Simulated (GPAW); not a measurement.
Planning a run of GPAW 26.7.0 on Bi2Te3 (Tellurobismuthite). The input:

```python
import json
import numpy as np
from gpaw.mpi import world
from gpaw.response.g0w0 import G0W0

gw = G0W0('full.gpw',
    filename='gw',
    kpts=[0],
    bands=(22, 26),
    ecut=39,
    nbands=93,
    integrate_gamma='WS',
    ppa=True)
gw.calculate()
res = {mode: {k: v for k, v in r.items() if k != 'sigma_eskwn'}
       for mode, r in gw.all_results.items()}

if world.rank == 0:
    with open('result.json', 'w') as f:
        json.dump(res, f, default=lambda x: x.tolist())
```

```sh
mpirun -n 4 gpaw python run.py
```

The stored states that it reads are on a 4×4×4 mesh. Symmetry: R-3m, No. 166, trigonal system. The conventional cell has a = 4.386 Å, b = 4.386 Å, c = 30.497 Å, α = 90.00°, β = 90.00°, γ = 120.00°. Nearest to Bi lie 6 Te at 3.07 to 3.25 Å. Nearest to Te lie 6 Bi at 3.25 Å. Nearest to Te lie 3 Bi at 3.07 Å. Farther neighbours and most contacts between anions are not listed.

**Question.** Estimate wall time and host memory on 4 MPI ranks of Arm Neoverse V1, shared host.

It took 12 min; on shared hardware allow 6.1 min to 24 min. Peak host memory was 5.9 GiB.

The screening grows as filled bands × empty bands × pairs of k points, times the square of the screening basis for the matrix.

[Paths, hosts, dates, memory and timing lines, banners, echoed tables and standing remarks are left out of the program output.]

[Logs are printed without paths, hosts, clocks, repeated set-up lines and the standing remarks that a program may print on its own settings, such as how far it seeks lower states.]

[Runs of the session that timed out or met a known fault of the program may be left out.]

[Hosts, paths, dates, database ids (printed as entryN), source tags and the programs' standing remarks are cut or masked in the printed files.]
